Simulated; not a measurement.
# Mg_i (void) (0) in a 54-atom cell of ZnS (F-43m), part 2 of 2

Wanted: the geometry of Mg_i (void) at charge 0 in ZnS (F-43m), and the states that it brings. We take a cell of 54 host atoms with 1 Mg put in.

Plane-wave PAW DFT, r2SCAN; relaxation and single points of a defect supercell.

So far: Set-up; Relaxing the atoms, r2SCAN.

### 3. Single point

Level of this step: plane-wave PAW DFT, r2SCAN; single point of a neutral defect supercell on the structure relaxed with r2SCAN; PAW set soft_1.

The relaxed structure is kept and the sampling changed to a 2×2×2 shifted mesh. This run also reports how far each state near the gap is spread.

The sampling is now a 2×2×2 shifted mesh.

Contents of q0.point/input.yaml:

```yaml
crystal:
  checkpoint: "../q0.relax.run"
  host: checkpoint
basis:
  ecutwfc: 500
  xc_grid: 2
hamiltonian:
  xc: r2scan
  pseudopotentials: { kind: paw, paw: { folder: soft_1 } }
kpoints:
  mp_grid: { grid: [2, 2, 2], shift: [0.5, 0.5, 0.5] }
scf:
  occupations: { method: fermi_dirac, width: 0.01 }
  max_iter: 60
output:
  forces: true
  eigenvalues: true
  charged_corrections:
    epsilon: 6.09
    static_epsilon: 9.21
    defect_position: [0.083333, 0.75, 0.75]
  eigenstates: { localisation: true }
  populations: true
  band_densities: [{ bands: [v1, v1] }, { bands: [c1, c1] }]
  write_density: true
  write_potential: true
  volumetric_format: npy
checkpoint:
  read: "../q0.relax.run"
  write: "../q0.point.run"
  compress: false
  write_wavefunctions: false
  write_every: 100000
```

The run is started by

```sh
> dft run input.yaml --threads 4 --pin off --max-ram 15073MiB --backend cpu --events-out ev --progress --plain --runs-dir out
```

Numbers of over 12 decimals in the logs are rounded to 6 here.

The log of the run:

```text
[...]
crystal.checkpoint: the structure is that of <dir>, a `relax` run, at its step 6: its result, under r2scan at a charge of 0 e; 55 atoms read, 0 with a starting moment; crystal.structure_sha256 for this input is
[...]
Crystal: 55 atoms, lattice volume = 1057.178 Å³
Basis set: ecut = 500 eV, 26813 PW (Γ), exchange–correlation on 180×180×180 points (8 copies of the dense FFT grid, shifted against one another)
Bands: 303, of which v1, the nominal top of the filled ones, is band 248 counted from 1 (247 counted from 0)
Symmetry: 1 space group operations
[...]
k-points: 4 of 8 (time reversal used)
[...]
Stability of the state it starts from, as read at its close in the unpolarized treatment: not read negative (Ritz values of 1 − χ₀K, real part plus size of imaginary part, from 1.0 to 1.8, by its mixing steps under no symmetry)
[...]
SCF iter  17: F=-116224.895700 eV  HF=-116224.895701 eV  |F-HF|=8.11e-8  |Δ(HF+E_count)|=   5.49e-9  Δρ=1.89e-6  dr2=1.00e-7  dr2_τ=3.88e-10  ethr=2.02e-11  ⟨swp⟩=24.2  Hψ=13015  notcnv=0
SCF 1 converged in 17 iterations: F = -116224.895700 eV  dr2 = 1.00e-7
[...]
SCF converged after 17 iterations
Free energy (F): -116224.895700 eV
[...]
Internal energy: -116224.885319 eV  (E = F + TS)
E sigma→0 (E₀):  -116224.890510 eV
Entropy (-TS):   -0.010381 eV (-0.189 meV/atom)
Fermi energy:    9.456250 eV
[...]
--- Forces (eV/Å), atoms counted from 1 ---
  atom   1  Zn     0.01608868    -0.01225854    -0.01203266
  atom   2  S     -0.03332139    -0.06205969    -0.06377521
  [... 2 atoms left out ...]
  atom   5  Zn     0.02973189     0.08324163     0.03259619
  [... 4 atoms left out ...]
  atom  10  S     -0.21849056    -0.07392133    -0.07525293
  [... 1 atom left out ...]
  atom  12  S     -0.04843137     0.08643305    -0.05007875
  atom  13  Zn     0.03143139     0.03092961     0.08230296
  [... 2 atoms left out ...]
  atom  16  S     -0.04860065    -0.04875448     0.08488735
  atom  17  Zn     0.12848591     0.12962508     0.13029929
  [... 17 atoms left out ...]
  atom  35  Zn     0.08265744     0.02826590     0.03330623
  [... 12 atoms left out ...]
  atom  48  S     -0.07364235    -0.07380339    -0.21896085
  [... 5 atoms left out ...]
  atom  54  S      0.08541407    -0.04824156    -0.04950206
  atom  55  Mg     0.01452071     0.01207851     0.00903664
  max |Σ_I F_I| component: 7.96e-4 eV/Å
--- Band table (eV) ---
[...]
[... further k-points left out ...]
--- Löwdin populations: 55 sites ---
  site symbol       q [e]
     0     Zn     10.6957
     1      S      7.1290
  [... 2 atoms left out ...]
     4     Zn     10.7562
  [... 4 atoms left out ...]
     9      S      7.1524
  [... 1 atom left out ...]
    11      S      7.1483
    12     Zn     10.7562
  [... 2 atoms left out ...]
    15      S      7.1487
    16     Zn     10.7313
  [... 17 atoms left out ...]
    34     Zn     10.7563
  [... 12 atoms left out ...]
    47      S      7.1521
  [... 5 atoms left out ...]
    53      S      7.1483
    54     Mg      8.7180
  spilling = 0.011580 (of n_electrons = 496.000000)
--- Band densities, each state counted as filled ---
  window                                       electrons  max residual (eV)  cut levels
  bands: [v1, v1]                               2.000000             3.5e-9           0
  bands: [c1, c1]                               2.000000             2.0e-5           0
```

It took 4.4 min on 4 threads of Arm Neoverse V1, shared host; peak memory 7.1 GiB; 17 min of CPU time.

Under r2SCAN at a 2×2×2 shifted mesh the largest force component on this structure is 0.22 eV/Å, so it isn't at rest in these settings.

States next to the filling edge at the first k-point, on the run's own zero (eigenstates.tsv). The participation number counts the atoms that a state is spread over, of 55; bands count from 0.

```csv
spin,band,energy (eV),occupation,participation,largest share on,share
both,243,5.255,2.00,41.8,S22,0.04
both,244,5.255,2.00,41.9,S26,0.04
both,245,5.676,2.00,39.6,S20,0.04
both,246,5.677,2.00,39.6,S20,0.04
both,247,8.759,2.00,50.5,Mg55,0.03
both,248,9.427,1.90,35.5,Zn35,0.06
both,249,9.621,0.00,33.4,Zn17,0.10
both,250,9.651,0.00,35.7,Mg55,0.09
both,251,9.818,0.00,28.4,Zn13,0.09
both,252,9.818,0.00,28.4,Zn5,0.09
both,253,9.859,0.00,45.7,Zn17,0.04
```

Valence electrons by atom (Löwdin), nearest atoms first, with the excess over far atoms of the same element, which can also hold differences between inequivalent host sites (the log counts sites from 0):

```csv
atom,distance from the centre (Å),electrons,excess
Mg55,0.01,8.718,-
Zn17,2.60,10.731,0.047
Zn13,2.61,10.756,0.072
Zn35,2.61,10.756,0.072
Zn5,2.61,10.756,0.072
S48,2.65,7.152,0.025
S10,2.65,7.152,0.025
S12,2.65,7.148,0.021
```

Electrostatic potential energy in the ac plane at fractional y = 0.750, through the centre, with atoms of Mg within 0.45 Å of it. With pseudopotentials it is smooth inside the atoms' cores, unlike the true potential.

Ten even steps from '0' (-15 eV) to '9' (11 eV), each cell a mean:
```
58999998500379999973005899999753
78999999853478999997435899999987
77899999988889999999888899999988
65578999999999999999999999999987
20025899999999999999999999999986
30000589999999999999999999999987
61000278888999999877789999998888
76421467766789999862148999998657
68877788752478999972005899998523
58899999875468999997435899999854
78999999998788999999888899999987
99999999999999999999999999999999
99999999999999999999999999999999
99999999999999999999999999999999
99999998778999999887899999998878
68999997424799999862258999998522
16899998500379999972005899998610
25899999852478999987325899999863
77899999988789999999877899999998
99999999999999999999999999999999
99999999999999999999999999999999
99999999999999999999999999999899
89999998778999999887789999998767
78999997424799999863258999998533
```
Columns run along a (11.4 Å; values clipped at the 3rd and 97th percentile), rows up along c (11.4 Å). Atoms in or near the plane, at fractional coordinates: Mg at (0.08, 0.75).

Valence density in the ac plane at fractional y = 0.750, through the centre, with atoms of Mg within 0.45 Å of it. It is the smooth field of the valence electrons, not physical close to the nuclei.

Values in e/Å³, 13 rows by 16 columns, each cell a mean:
```
 0  0  0  0  0  1  0  0  0  0  1  0  0  0  0  0
 0  0  0  0  0  0  0  0  0  0  0  0  0  0  0  0
 2  6  0  0  0  0  0  0  0  0  0  0  0  0  0  0
 1 11  2  0  0  0  0  0  0  0  0  0  0  0  0  0
 0  0  0  0  0  0  0  0  0  0  1  0  0  0  0  0
 0  0  0  0  0  0  0  0  0  0  0  0  0  0  0  0
 0  0  0  0  0  0  0  0  0  0  0  0  0  0  0  0
 0  0  0  0  0  0  0  0  0  0  0  0  0  0  0  0
 0  0  0  0  0  0  0  0  0  0  1  0  0  0  0  1
 0  0  0  0  0  0  0  0  0  0  1  0  0  0  0  0
 0  0  0  0  0  0  0  0  0  0  0  0  0  0  0  0
 0  0  0  0  0  0  0  0  0  0  0  0  0  0  0  0
 0  0  0  0  0  0  0  0  0  0  0  0  0  0  0  0
```
Columns run along a (11.4 Å), rows up along c (11.4 Å). Atoms in or near the plane, at fractional coordinates: Mg at (0.08, 0.75).

From the caveats of place-levels on the r2SCAN run of this state at a 2×2×2 shifted mesh, each cut to its opening words:

- charge 0: a band-filling correction moves a carrier to the host's band edge, which changes its energy by -0.793 eV
- charge 0: its alignment with the host at atomic sites is doubtful: the mean over the far sites moves by -0.0887 eV from their farther parts to their nearer, more than [...]

### 4. Summary of results

- charge: 0
- total moment: none, the run has no spin polarisation
- energy gained in the first finished relaxation of this state as set up: 1.85 eV, from the start as set up
- largest displacement from the places given at the start: 0.28 Å
- neighbours of Mg55: Zn 2.60, Zn 2.61, Zn 2.61, Zn 2.61, S 2.65, S 2.65, S 2.65, S 2.66, S 2.66, S 2.66 Å
- states at the filling edge: filled in part

**Reading.** At charge 0 the cell relaxes by 1.85 eV from its start (a figure that depends in part on that start) in its first finished relaxation; after the last one (r2SCAN) atoms stand up to 0.28 Å from the places given at the start. place-levels (r2SCAN) holds charge 0 at 0 μB (lowest) and 2 μB (0.21 eV over the lowest), and puts (+1/0) at 2.70 eV (with band filling) above the valence top, with a gap of 2.70 eV. The energy fell by 1.849 eV from the randomly displaced start; against the sites as typed, Zn35 ends farthest off, by 0.28 Å, once the mean shift is taken out. Under r2SCAN at a 2×2×2 shifted mesh, some levels at the filling edge are filled in part, under a smearing of 0.01 eV. Under r2SCAN at a 2×2×2 shifted mesh, the place-levels run that reads this state adds a band-filling term of -0.79 eV, which it does where it finds carriers beyond a band edge of the host. Limits: r2SCAN makes the gap too small and tends to spread out bound carriers; force components of up to 0.22 eV/Å remain in a run at the final settings.

[Logs are printed without paths, hosts, clocks, repeated set-up lines and the standing remarks that a program may print on its own settings, such as how far it seeks lower states.]

[Hosts, paths, dates, database ids (printed as entryN), source tags and the programs' standing remarks are cut or masked in the printed files.]

[A defect's name tells the site on which it was built; relaxed atoms can leave that site.]

[For some hosts the program warned that the k-mesh of the response run may be too coarse for force constants and the static dielectric constant; such warnings are not shown here.]
